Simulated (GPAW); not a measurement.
# SnS2: G0W0 on several meshes in GPAW

Aim: the GW shift of SnS2 against the k mesh.

Calculated with GPAW 26.7.0; PBE and many-body steps on it, plane waves.

The database entry behind the starting cell differs from later determinations by our own check (c about 0.5 % short), so it need not match the best structure at ambient conditions.

## (1) The structure

The cell holds 3 atoms: 1 Sn and 2 S. Its edges and angles: a = 3.639 Å, b = 3.639 Å, c = 13.900 Å, α = 90.0°, β = 90.0°, γ = 120.0°. It derives from SnS2. Vacuum lies along c.

Coordinates:

```xyz
3
Lattice="3.6390 0.0000 0.0000 -1.8195 3.1515 0.0000 0.0000 0.0000 13.9000" Properties=species:S:1:pos:R:3
Sn    0.0000    0.0000    6.9500
S     0.0000    2.1010    8.4170
S     1.8195    1.0505    5.4830
```

## (2) Empty states on the mesh, 9×9×1 mesh, 269 bands

This step: GPAW 26.7.0; DFT, PBE, plane waves, PAW.

The sums over transitions need many empty states on a uniform mesh; this step solves for them.

The input, run.py:

```python
import json
import numpy as np
from gpaw.mpi import world
from gpaw import GPAW

calc = GPAW('gs.gpw').fixed_density(kpts={'size': (9, 9, 1), 'gamma': True},
    parallel={'domain': 1, 'band': 1},
    txt='nscf.txt')
calc.diagonalize_full_hamiltonian(nbands=269)
calc.write('full.gpw', mode='all')
res = {}
kpts = calc.get_ibz_k_points()
res['kpts'] = kpts
res['eigenvalues'] = [calc.get_eigenvalues(kpt=k) for k in range(len(kpts))]
res['n_electrons'] = calc.get_number_of_electrons()

if world.rank == 0:
    with open('result.json', 'w') as f:
        json.dump(res, f, default=lambda x: x.tolist())
```

Started as:

```console
mpirun -n 4 gpaw python run.py
```

Numbers of over 12 decimals in the logs are rounded to 6 here.

What it wrote:

```text
Diagonalizing LCAO Hamiltonian
Converting LCAO to pw mode
convergence criteria:
- Maximum integral of absolute [eigenst]ate change: 4e-08 eV^2 / valence electron
maximum number of iterations: 100

SCF iterations
|iter     |     time |      energy | eigst |  dens |
|iter:   1|  |             | +0.77 |       |
|iter:   2|  |             | -0.53 |       |
|iter:   3|  |             | -1.39 |       |
[...]
|iter:  10|  |             | -6.42 |       |
|iter:  11|  |             | -7.02 |       |
|iter:  12|  |             | -7.68c|       |
SCF steps: 12
  __  _  _
 | _ |_)|_||  |
 |__||  | ||/\| - 26.7.0

Input parameters:
  mode=PW(ecut=450.000000),
  convergence={'density': 1e-06, 'bands': -3},
  gpts=array([18, 18, 70]),
  kpts=MonkhorstPack(size=(9, 9, 1), gamma=True),
  maxiter=100,
  nbands=20,
  occupations=Occupations(name='fermi-dirac', width=0.001, fixmagmom=False),
  parallel={'domain': 1, 'band': 1},
  xc=XC(name='PBE')
Matrix size: 3505x3505
# Writing to full.gpw (mode='all')
  [... matrices ...]

timing:  # [seconds]
  Total: 126.499  # ━━━━━━━━━━━━━━━━━━━━━━━━━━━━━━━━━━━━━━━━━━━━━━━━━━━━━━━━━
```

Wall time 2.2 min (4 MPI ranks of Arm Neoverse V1, shared host); peak memory 4.6 GiB; 8.9 min of CPU time.

Numbers from this step:

* gap: 1.714 eV
* k of the valence top: 0.1111, 0, 0
* k of the conduction bottom: 0.4444, 0, 0
* least direct gap: 1.959 eV
* k points computed: 12
* lowest point of the top converged band, above the valence top: 77.4833 eV

On this mesh the gap is 1.714 eV.

## (3) 9×9×1

Now the one-shot GW correction: screening in the RPA, then the self-energy of the levels asked for.

This step: G0W0 on PBE, plane waves, PAW.

The input, run.py:

```python
import json
import numpy as np
from gpaw.mpi import world
from gpaw.response.g0w0 import G0W0

gw = G0W0('full.gpw',
    filename='gw',
    kpts=[0, 1, 9],
    bands=(11, 15),
    ecut=48,
    nbands=120,
    truncation='2D',
    integrate_gamma='sphere',
    q0_correction=True,
    frequencies={'type': 'nonlinear', 'domega0': 0.15, 'omega2': 15.0},
    eta=0.1,
    nblocksmax=True)
gw.calculate()
res = {mode: {k: v for k, v in r.items() if k != 'sigma_eskwn'}
       for mode, r in gw.all_results.items()}

if world.rank == 0:
    with open('result.json', 'w') as f:
        json.dump(res, f, default=lambda x: x.tolist())
```

Started as:

```console
mpirun -n 4 gpaw python run.py
```

What it wrote:

```text
Using integrator: PointIntegrator
NonLinearFrequencyDescriptor(from 0.000 to 68.588 eV, 159 points)
Nonperiodic BCs:  [False False  True]
Using integrator: PointIntegrator
NonLinearFrequencyDescriptor(from 0.000 to 68.588 eV, 159 points)
Nonperiodic BCs:  [False False  True]
Applying analytical 2D correction to W:
    Evaluating Gamma point contribution to W on a 17x17x1 grid
  ___  _ _ _
 |   || | | |
 | | || | | |
 |__ ||_____|
 |___|

BZ k-points: Symmetries present (total): 12

  [... matrices ...]
81 k-points: 9 x 9 x 1 Monkhorst-Pack grid
12 k-points in the irreducible part of the Brillouin zone
       k-points in crystal coordinates                weights
   0:     0.00000000    0.00000000    0.00000000          1/81
   1:     0.11111111    0.00000000    0.00000000          6/81
   2:     0.22222222   -0.11111111    0.00000000          6/81
   3:     0.22222222    0.00000000    0.00000000          6/81
   4:     0.33333333   -0.11111111    0.00000000         12/81
   5:     0.33333333    0.00000000    0.00000000          6/81
   6:     0.33333333    0.33333333    0.00000000          2/81
   7:     0.44444444   -0.22222222    0.00000000          6/81
   8:     0.44444444   -0.11111111    0.00000000         12/81
   9:     0.44444444    0.00000000    0.00000000          6/81
          ...
  11:     0.44444444    0.44444444    0.00000000          6/81

Distributing spins, k-points and bands (1 x 3 x 4) over 1 process
Number of blocks: 4

Quasi particle states:
k-points (IBZ indices): [0, 1, 9]
Band range: (11, 15)
  [... matrices ...]
Computational parameters:
Plane wave cut-off: 48 eV
Number of bands: 120
Coulomb cutoff: 2D
Broadening: 0.1 eV

fxc modes: GW
Kernel: RPA
Using full-frequency real axis integration
Summing all q:

Calculating screened Coulomb potential
2D Coulomb truncation
NonLinearFrequencyDescriptor(from 0.000 to 68.588 eV, 159 points)
Removing empty qpoint cache files...

Calculating chi0 body with:
    Ground state adapter containing:
    Number of spins: 1
    Number of kpoints: 81
    Number of irreducible kpoints: 12
    Number of completely occupied states: 13
    Number of partially occupied states: 13
    Occupied states memory: 4.498901 M / cpu

    Linear response parametrization:
    q_c: [0.0, 0.0, 0.0]
    Number of frequency points: 159
    Planewave cutoff: 48.0
    Number of bands: 120
    Number of planewaves: 111
    Broadening (eta): 0.1
    comm.size: 4
    kncomm.size: 1
    blockcomm.size: 4

    Memory estimate of potentially large arrays:
        chi0_wGG: 7.473141 M / cpu
Integrating chi0 body.

Symmetries of q_c:
    Direct symmetries (Uq -> q): 12
    Indirect symmetries (TUq -> q): 0
In total 12 allowed symmetries.

  [... matrices ...]
12 groups of equivalent kpoints. 85.185185% reduction.

Integral kind: spectral function
Integrating chi0 head and wings.

Symmetries of q_c:
    Direct symmetries (Uq -> q): 12
    Indirect symmetries (TUq -> q): 0
In total 12 allowed symmetries.

  [... matrices ...]
12 groups of equivalent kpoints. 85.185185% reduction.

Integral kind: spectral function wings

Calculating chi0 body with:
    Ground state adapter containing:
    Number of spins: 1
    Number of kpoints: 81
    Number of irreducible kpoints: 12
    Number of completely occupied states: 13
    Number of partially occupied states: 13
[... the further q-points ...]

Results:
f:      Occupation numbers
eps:     KS-eigenvalues [eV]
vxc:     KS vxc [eV]
exx:     Exact exchange [eV]
sigma:   Self-energies [eV]
dsigma:  Self-energy derivatives
Z:       Renormalization factors
qp:      QP-energies [eV]

k-point 0 (0): (0.000, 0.000, 0.000)                GW
band       f     eps     vxc     exx   sigma  dsigma       Z      qp
                                                                   GW
  11   1.000  -2.062 -16.023 -18.333   1.821  -0.340   0.746  -2.427
  12   1.000  -2.062 -16.023 -18.333   1.821  -0.340   0.746  -2.427
  13   0.000   0.611 -15.085 -11.267  -2.330  -0.265   0.791   1.788
  14   0.000   1.921 -12.389  -8.035  -3.087  -0.257   0.796   2.930

k-point 1 (1): (0.111, 0.000, 0.000)                GW
band       f     eps     vxc     exx   sigma  dsigma       Z      qp
                                                                   GW
  11   1.000  -2.578 -15.347 -17.840   1.914  -0.347   0.742  -3.007
  12   1.000  -1.972 -15.984 -18.300   1.834  -0.333   0.750  -2.333
[...]
k-point 2 (9): (0.444, 0.000, 0.000)                GW
band       f     eps     vxc     exx   sigma  dsigma       Z      qp
                                                                   GW
[...]
12   1.000  -2.216 -15.719 -18.218   1.926  -0.342   0.745  -2.643
  13   0.000  -0.258 -14.195 -10.504  -2.214  -0.282   0.780   0.895
  14   0.000   2.881 -12.058  -7.551  -3.191  -0.275   0.784   3.913
```

Run time: 2.7 min. Hardware: 4 MPI ranks; peak memory 1.9 GiB.

This step gave:

```
G0W0 gap on the points computed              : 3.227 eV
least direct G0W0 gap on the computed points : 3.538 eV
Z at the valence top                         : 0.7501
Z at the conduction bottom                   : 0.7799
starting gap on the mesh                     : 1.714 eV
k of the valence top                         : 0.1111, 0, 0
k of the conduction bottom                   : 0.4444, 0, 0
```

The gap on the mesh goes from 1.71 eV to 3.23 eV, a correction of +1.51 eV.

## (4) Empty states on the mesh, 6×6×1 mesh, 130 bands

This step: DFT, PBE, plane waves, PAW.

The input, run.py:

```python
import json
import numpy as np
from gpaw.mpi import world
from gpaw import GPAW

calc = GPAW('gs.gpw').fixed_density(kpts={'size': (6, 6, 1), 'gamma': True},
    nbands=151,
    convergence={'bands': 130},
    update_fermi_level=True,
    txt='nscf.txt')
calc.write('full.gpw', mode='all')
res = {}
kpts = calc.get_ibz_k_points()
res['kpts'] = kpts
res['eigenvalues'] = [calc.get_eigenvalues(kpt=k) for k in range(len(kpts))]
res['n_electrons'] = calc.get_number_of_electrons()

if world.rank == 0:
    with open('result.json', 'w') as f:
        json.dump(res, f, default=lambda x: x.tolist())
```

Started as:

```console
mpirun -n 4 gpaw python run.py
```

What it wrote:

```text
Diagonalizing LCAO Hamiltonian
Converting LCAO to pw mode
convergence criteria:
- Maximum integral of absolute [eigenst]ate change: 4e-08 eV^2 / valence electron
maximum number of iterations: 100

SCF iterations
|iter     |     time |      energy | eigst |  dens |
|iter:   1|  |             | +4.10 |       |
|iter:   2|  |             | +2.86 |       |
|iter:   3|  |             | +1.77 |       |
[...]
|iter:  15|  |             | -6.63 |       |
|iter:  16|  |             | -7.10 |       |
|iter:  17|  |             | -7.53c|       |
SCF steps: 17
  __  _  _
 | _ |_)|_||  |
 |__||  | ||/\| - 26.7.0

Input parameters:
  mode=PW(ecut=450.000000),
  convergence={'bands': 130},
  gpts=array([18, 18, 70]),
  kpts=MonkhorstPack(size=(6, 6, 1), gamma=True),
  maxiter=100,
  nbands=151,
  occupations=Occupations(name='fermi-dirac', width=0.001, fixmagmom=False),
  parallel={},
  xc=XC(name='PBE')
# Writing to full.gpw (mode='all')
  [... matrices ...]

timing:  # [seconds]
  Total: 0.045  # ━━━━━━━━━━━━━━━━━━━━━━━━━━━━━━━━━━━━━━━━━━━━━━━━━━━━━━━━━━━
```

The job ended after 40 s (4 MPI ranks; peak memory 0.88 GiB).

This step gave:

- gap: 1.651 eV
- k of the valence top: 0.1667, 0, 0
- k of the conduction bottom: 0.5, 0.5, 0
- least direct gap: 1.910 eV
- k points computed: 7
- lowest point of the top converged band, above the valence top: 45.93 eV

On this mesh the gap is 1.651 eV.

## (5) 6×6×1

This step: G0W0 on PBE, plane waves, PAW.

The input, run.py:

```python
import json
import numpy as np
from gpaw.mpi import world
from gpaw.response.g0w0 import G0W0

gw = G0W0('full.gpw',
    filename='gw',
    kpts=[0, 1, 6],
    bands=(11, 15),
    ecut=48,
    nbands=120,
    truncation='2D',
    integrate_gamma='sphere',
    q0_correction=True,
    frequencies={'type': 'nonlinear', 'domega0': 0.15, 'omega2': 15.0},
    eta=0.1,
    nblocksmax=True)
gw.calculate()
res = {mode: {k: v for k, v in r.items() if k != 'sigma_eskwn'}
       for mode, r in gw.all_results.items()}

if world.rank == 0:
    with open('result.json', 'w') as f:
        json.dump(res, f, default=lambda x: x.tolist())
```

Started as:

```console
mpirun -n 4 gpaw python run.py
```

What it wrote:

```text
Using integrator: PointIntegrator
NonLinearFrequencyDescriptor(from 0.000 to 68.588 eV, 159 points)
Nonperiodic BCs:  [False False  True]
Using integrator: PointIntegrator
NonLinearFrequencyDescriptor(from 0.000 to 68.588 eV, 159 points)
Nonperiodic BCs:  [False False  True]
Applying analytical 2D correction to W:
    Evaluating Gamma point contribution to W on a 25x25x1 grid
  ___  _ _ _
 |   || | | |
 | | || | | |
 |__ ||_____|
 |___|

BZ k-points: Symmetries present (total): 12

  [... matrices ...]
36 k-points: 6 x 6 x 1 Monkhorst-Pack grid + [1/12,1/12,0.000000]
7 k-points in the irreducible part of the Brillouin zone
       k-points in crystal coordinates                weights
   0:     0.00000000    0.00000000    0.00000000          1/36
   1:     0.16666667    0.00000000    0.00000000          6/36
   2:     0.33333333   -0.16666667    0.00000000          6/36
   3:     0.33333333    0.00000000    0.00000000          6/36
   4:     0.33333333    0.33333333    0.00000000          2/36
   5:     0.50000000    0.33333333    0.00000000         12/36
   6:     0.50000000    0.50000000    0.00000000          3/36

Distributing spins, k-points and bands (1 x 3 x 4) over 1 process
Number of blocks: 4

Quasi particle states:
k-points (IBZ indices): [0, 1, 6]
Band range: (11, 15)
  [... matrices ...]
Computational parameters:
Plane wave cut-off: 48 eV
Number of bands: 120
Coulomb cutoff: 2D
Broadening: 0.1 eV

fxc modes: GW
Kernel: RPA
Using full-frequency real axis integration
Summing all q:

Calculating screened Coulomb potential
2D Coulomb truncation
NonLinearFrequencyDescriptor(from 0.000 to 68.588 eV, 159 points)
Removing empty qpoint cache files...

Calculating chi0 body with:
    Ground state adapter containing:
    Number of spins: 1
    Number of kpoints: 36
[...]
comm.size: 4
    kncomm.size: 1
    blockcomm.size: 4

    Memory estimate of potentially large arrays:
        chi0_wGG: 7.473141 M / cpu
Integrating chi0 body.

Symmetries of q_c:
    Direct symmetries (Uq -> q): 12
    Indirect symmetries (TUq -> q): 0
In total 12 allowed symmetries.

  [... matrices ...]
7 groups of equivalent kpoints. 80.555556% reduction.

Integral kind: spectral function
Integrating chi0 head and wings.

Symmetries of q_c:
    Direct symmetries (Uq -> q): 12
    Indirect symmetries (TUq -> q): 0
In total 12 allowed symmetries.

  [... matrices ...]
7 groups of equivalent kpoints. 80.555556% reduction.

Integral kind: spectral function wings

Calculating chi0 body with:
    Ground state adapter containing:
    Number of spins: 1
    Number of kpoints: 36
    Number of irreducible kpoints: 7
    Number of completely occupied states: 13
    Number of partially occupied states: 13
[... the further q-points ...]

Results:
f:      Occupation numbers
eps:     KS-eigenvalues [eV]
vxc:     KS vxc [eV]
exx:     Exact exchange [eV]
sigma:   Self-energies [eV]
dsigma:  Self-energy derivatives
Z:       Renormalization factors
qp:      QP-energies [eV]

k-point 0 (0): (0.000, 0.000, 0.000)                GW
band       f     eps     vxc     exx   sigma  dsigma       Z      qp
                                                                   GW
  11   1.000  -2.062 -16.023 -18.363   1.827  -0.338   0.747  -2.445
  12   1.000  -2.062 -16.023 -18.363   1.828  -0.338   0.747  -2.445
  13   0.000   0.611 -15.085 -11.228  -2.352  -0.276   0.783   1.791
[...]
k-point 1 (1): (0.167, 0.000, 0.000)                GW
band       f     eps     vxc     exx   sigma  dsigma       Z      qp
                                                                   GW
[...]
k-point 2 (6): (0.500, 0.500, 0.000)                GW
band       f     eps     vxc     exx   sigma  dsigma       Z      qp
                                                                   GW
[...]
13   0.000  -0.319 -14.170 -10.494  -2.189  -0.287   0.777   0.837
  14   0.000   2.853 -12.025  -7.514  -3.180  -0.273   0.786   3.899
```

Wall time 49 s (4 MPI ranks); peak memory 1.4 GiB; 3.3 min of CPU time.

Numbers from this step:

```yaml
g0w0_gap_on_the_points_computed: 3.193 eV
least_direct_g0w0_gap_on_the_computed_points: 3.512 eV
z_at_the_valence_top: 0.7490
z_at_the_conduction_bottom: 0.7767
starting_gap_on_the_mesh: 1.651 eV
k_of_the_valence_top: 0.1667, 0, 0
k_of_the_conduction_bottom: 0.5, 0.5, 0
```

Against G0W0 in GPAW (9×9×1 mesh, 120 bands, screening to 48 eV, full frequency, Hilbert transform), the gap moves by −0.035 eV.

## (6) The runs together

Times are wall times on 4 MPI ranks of Arm Neoverse V1, shared host, good to a factor of about two.

```csv
run,mesh,bands,screening cutoff (eV),DFT gap (eV),gap on the mesh (eV),direct (eV),time
9×9×1,9×9×1,120,48,1.714,3.227,3.538,2.7 min
6×6×1,6×6×1,120,48,1.651,3.193,3.512,49 s
```

## (7) What came out

* 9×9×1: 3.227 eV
* 6×6×1: 3.193 eV
* known limits: not at the basis limit; no spin-orbit coupling

What this shows: 6×6×1: −0.035 eV against 9×9×1, −0.063 eV of it in the start. Bands and cutoff are finite, so the gap is not at the basis limit. The miss can reach some tenths of an eV and take either sign; the mesh is an error of its own. These stock PAW sets were not made for GW. In the G0W0 runs levels were corrected at 3 k points alone, so a gap called «on the mesh» is the least over those, and an edge elsewhere would be missed. A denser mesh or path gives a starting gap of 1.65 eV: the GW mesh misses a band edge, so its gaps are not the fundamental one. The many-body steps are scalar-relativistic: spin-orbit coupling is not in them.

[Paths, hosts, dates, memory and timing lines, banners, echoed tables and standing remarks are left out of the program output.]

[Logs are printed without paths, hosts, clocks, repeated set-up lines and the standing remarks that a program may print on its own settings, such as how far it seeks lower states.]

[Runs of the session that timed out or met a known fault of the program may be left out.]

[Hosts, paths, dates, database ids (printed as entryN), source tags and the programs' standing remarks are cut or masked in the printed files.]
